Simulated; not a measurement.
# The substitutional impurity Si_Ga in GaP (F-43m) at charge 0, part 2 of 2

One charge state (0) of a substitutional impurity in GaP (F-43m), run in a cell of 54 host atoms with 1 Ga taken out and 1 Si put in.

Plane-wave PAW DFT, r2SCAN and HSE06; relaxation and single points of a defect supercell.

So far. Step 3 (Single point): Under r2SCAN at the first k-point of a 2×2×2 shifted mesh, the highest filled state is spin up, spread over 19 of 54 atoms, and the lowest empty one, 0.20 eV above it, is spin down, spread over 27 of 54 atoms.

## (3) Single point (continued)

Level of this step: plane-wave PAW DFT, r2SCAN; single point of a supercell; PAW set soft_1.

Isotropic hyperfine couplings from the contact spin densities (Fermi contact term with core polarisation, no dipolar part), the largest:

| atom | isotope | distance from the centre (Å) | contact spin density (e/Å³) | A (MHz) |
| --- | --- | --- | --- | --- |
| P40 | 31P | 2.30 | 0.882 | 236.6 |
| P28 | 31P | 2.29 | 0.881 | 236.3 |
| P24 | 31P | 2.31 | 0.878 | 235.8 |
| Si47 | 29Si | 0.04 | 1.70 | -223.4 |
| Ga35 | 69Ga | 3.86 | 1.18 | 188.0 |
| Ga51 | 69Ga | 3.85 | 1.17 | 187.3 |
| Ga5 | 69Ga | 3.87 | 1.17 | 187.1 |
| Ga9 | 69Ga | 3.86 | 1.17 | 186.6 |
| Ga25 | 69Ga | 3.86 | 1.17 | 186.5 |
| Ga37 | 69Ga | 3.87 | 1.17 | 185.8 |

## (4) Levels and charges at this geometry, HSE06

Exact exchange opens the gap and lessens the self-interaction that spreads bound carriers; this run is a single point, since a relaxation would cost many times more. This run also reports how far each state near the gap is spread, and the spin density at the nuclei.

q0_M1.hybm/input.yaml reads:

```yaml
crystal:
  checkpoint: "../q0_M1.relax.run"
  host: checkpoint
basis:
  ecutwfc: 420
  xc_grid: 2
hamiltonian:
  xc: hse06
  pseudopotentials: { kind: paw, paw: { folder: soft_1 } }
kpoints:
  mp_grid: { grid: [2, 2, 2], shift: [0.5, 0.5, 0.5] }
magnetization:
  spin_polarized: true
  initial_magnetization: 1
  spin_locking: { lock_magnetization: hard }
scf:
  occupations: { method: fixed }
  max_iter: 80
output:
  forces: true
  charged_corrections:
    epsilon: 10.68
    static_epsilon: 12.72
    defect_position: [0.666667, 0.333333, 0.666667]
  eigenvalues: true
  eigenstates: { localisation: true }
  efg: {}
checkpoint:
  write: "../q0_M1.hybm.run"
  compress: false
  write_wavefunctions: false
  write_every: 100000
```

Launch:

```sh
dft run input.yaml --threads 32 --pin off --max-ram 84787MiB --backend cuda --events-out ev --progress --plain --runs-dir out --max-vram 78GiB
```

Numbers of over 12 decimals in the logs are rounded to 6 here.

Log:

```text
[...]
davidson cushion auto → on  (no smearing: the cushion is to keep the highest requested band from converging to the state above it; pin scf.eigensolver.cushion to override)
[...]
Crystal: 54 atoms, lattice volume = 1093.658 Å³
Basis set: ecut = 420 eV, 21331 PW (Γ), exchange–correlation on 160×160×160 points (8 copies of the dense FFT grid, shifted against one another)
Bands: 293, of which v1, the nominal top of the filled ones, is band 239 counted from 1 (238 counted from 0)
Symmetry: 1 space group operations
[...]
k-points: 4 of 8 (time reversal used)
[...]
Starting moments: Σ|m| = 1 μB on 54 of 54 sites
[...]
SCF iter   2: F=—  HF=-119419.676697 eV  |Δ(HF+E_count)|=    5.04e0  Δρ=1.56e-2 (↑1.47e-2 ↓1.56e-2)  dr2=6.87e0  dr2_m=1.21e-2  M=1.000 μB ∫|m|=1.006 μB  Hψ=5290
[...]
hybrid SCF converged: 2 outer / 17 inner (+15 warm-up), last move |dexx| = 3.26e-5 eV, tail = 6.84e-7 eV
Magnetization: 1.0000 μB (239.0000 up, 238.0000 down)
Absolute magnetization: 1.0844 μB (∫|ρ↑−ρ↓|, with the PAW one-centre terms)
[...]
Per-site moments (μB) at R_I (Å): [(0.00189719, 0.972774), (0.00698681, 0.972636), (0.00176392, 0.972227), [... 6 left out ...]
Free energy (F): -119447.549206 eV
Frozen-core exchange: fock
[...]
Internal energy: -119447.549206 eV  (E = F + TS)
E sigma→0 (E₀):  -119447.549206 eV
Fermi energy:    8.795519 (↑ 8.795519, ↓ 6.422531) eV
[...]
--- Forces (eV/Å), atoms counted from 1 ---
  atom   1  Ga    -0.00223539    -0.00294893    -0.00299340
  atom   2  P      0.00332343    -0.00661047     0.00503074
  [... 4 atoms left out ...]
  [... 48 more lines of this table ...]
  max |Σ_I F_I| component: 6.43e-5 eV/Å
[...]
--- Band table (eV; the first three rows and the last of 8) ---
[...]
```

Wall time 55 s (1 × NVIDIA GB200 with 32 threads of Arm Neoverse V2, shared host); peak memory 5.2 GiB; 6 min of CPU time.

Under HSE06 at a 2×2×2 shifted mesh the largest force component on this structure is 0.05 eV/Å.

Under HSE06 at the first k-point of a 2×2×2 shifted mesh, the highest filled state is spin up, spread over 18 of 54 atoms, and the lowest empty one, 0.30 eV above it, is spin down, spread over 26 of 54 atoms.

The largest moments in the atoms' spheres: Si47 0.05, P40 0.02, P24 0.02, P28 0.02, Ga35 0.01, Ga5 0.01 μB.

Isotropic hyperfine couplings from the contact spin densities (Fermi contact term with core polarisation, no dipolar part), the largest:

| atom | isotope | distance from the centre (Å) | contact spin density (e/Å³) | A (MHz) |
| --- | --- | --- | --- | --- |
| P40 | 31P | 2.30 | 0.906 | 243.1 |
| P28 | 31P | 2.29 | 0.905 | 242.9 |
| P24 | 31P | 2.31 | 0.902 | 242.2 |
| Si47 | 29Si | 0.04 | 1.76 | -232.4 |
| Ga35 | 69Ga | 3.86 | 1.04 | 166.1 |

From the caveats of place-levels on the HSE06 run of this state at a 2×2×2 shifted mesh, each cut to its opening words:

- charge 0 (1 μB): its alignment with the host at atomic sites is doubtful: the mean over the far sites moves by -0.0531 eV from their farther parts to their nearer, more than [...]
- charge 0 (1 μB): flagged: stability check not made

## (5) Summary of results

| Quantity | Value |
| --- | --- |
| charge | 0 |
| total moment | 1.00 μB, locked in the input |
| energy gained in the first finished relaxation of this state as set up | 0.85 eV, from the randomly displaced start |
| largest displacement from the ideal sites (r2SCAN) | 0.09 Å |
| neighbours of Si47 (r2SCAN) | P 2.29, P 2.29, P 2.29, P 2.31, Ga 3.82, Ga 3.82, Ga 3.82, Ga 3.86, Ga 3.86, Ga 3.86, Ga 3.86, Ga 3.86, Ga 3.86 Å |
| move of Si47 off its site | 0.04 Å |
| highest filled state at the first k-point (r2SCAN, 2×2×2 shifted mesh) | spin up, spread over 19 of 54 atoms |
| lowest empty state at the first k-point (r2SCAN, 2×2×2 shifted mesh) | 0.20 eV above it, spin down, spread over 27 of 54 atoms |
| largest moment in an atom's sphere (r2SCAN, 2×2×2 shifted mesh) | 0.05 μB on Si47, 0.0 Å from the centre |
| highest filled state at the first k-point (HSE06, 2×2×2 shifted mesh) | spin up, spread over 18 of 54 atoms |
| lowest empty state at the first k-point (HSE06, 2×2×2 shifted mesh) | 0.30 eV above it, spin down, spread over 26 of 54 atoms |
| largest moment in an atom's sphere (HSE06, 2×2×2 shifted mesh) | 0.05 μB on Si47, 0.0 Å from the centre |

At charge 0 the cell relaxes by 0.85 eV from its start (a figure that depends in part on that start) in its first finished relaxation; after the last one (r2SCAN) atoms stand up to 0.09 Å from the ideal sites; at the first k-point (r2SCAN, 2×2×2 shifted mesh) the highest filled state is spread over 19 of 54 atoms and the lowest empty one lies 0.20 eV above it. place-levels (HSE06) holds charge 0 at 1 μB, and puts (+1/0) at 2.10 eV and (0/−1) at 2.36 eV (with band filling) above the valence top, with a gap of 2.29 eV. The energy fell by 0.854 eV from the randomly displaced start; against the sites as typed, P22 ends farthest off, by 0.09 Å, once the mean shift is taken out. Under r2SCAN the spin or a carrier reads as spread out; as far as it is, those hyperfine couplings shrink as the cell grows and aren't those of a centre alone. Under HSE06 the spin or a carrier reads as spread out; as far as it is, those hyperfine couplings shrink as the cell grows and aren't those of a centre alone. Limits (r2SCAN results): r2SCAN makes the gap too small and tends to spread out bound carriers.

[Logs are printed without paths, hosts, clocks, repeated set-up lines and the standing remarks that a program may print on its own settings, such as how far it seeks lower states.]

[Hosts, paths, dates, database ids (printed as entryN), source tags and the programs' standing remarks are cut or masked in the printed files.]

[A defect's name tells the site on which it was built; relaxed atoms can leave that site.]

[For some hosts the program warned that the k-mesh of the response run may be too coarse for force constants and the static dielectric constant; such warnings are not shown here.]
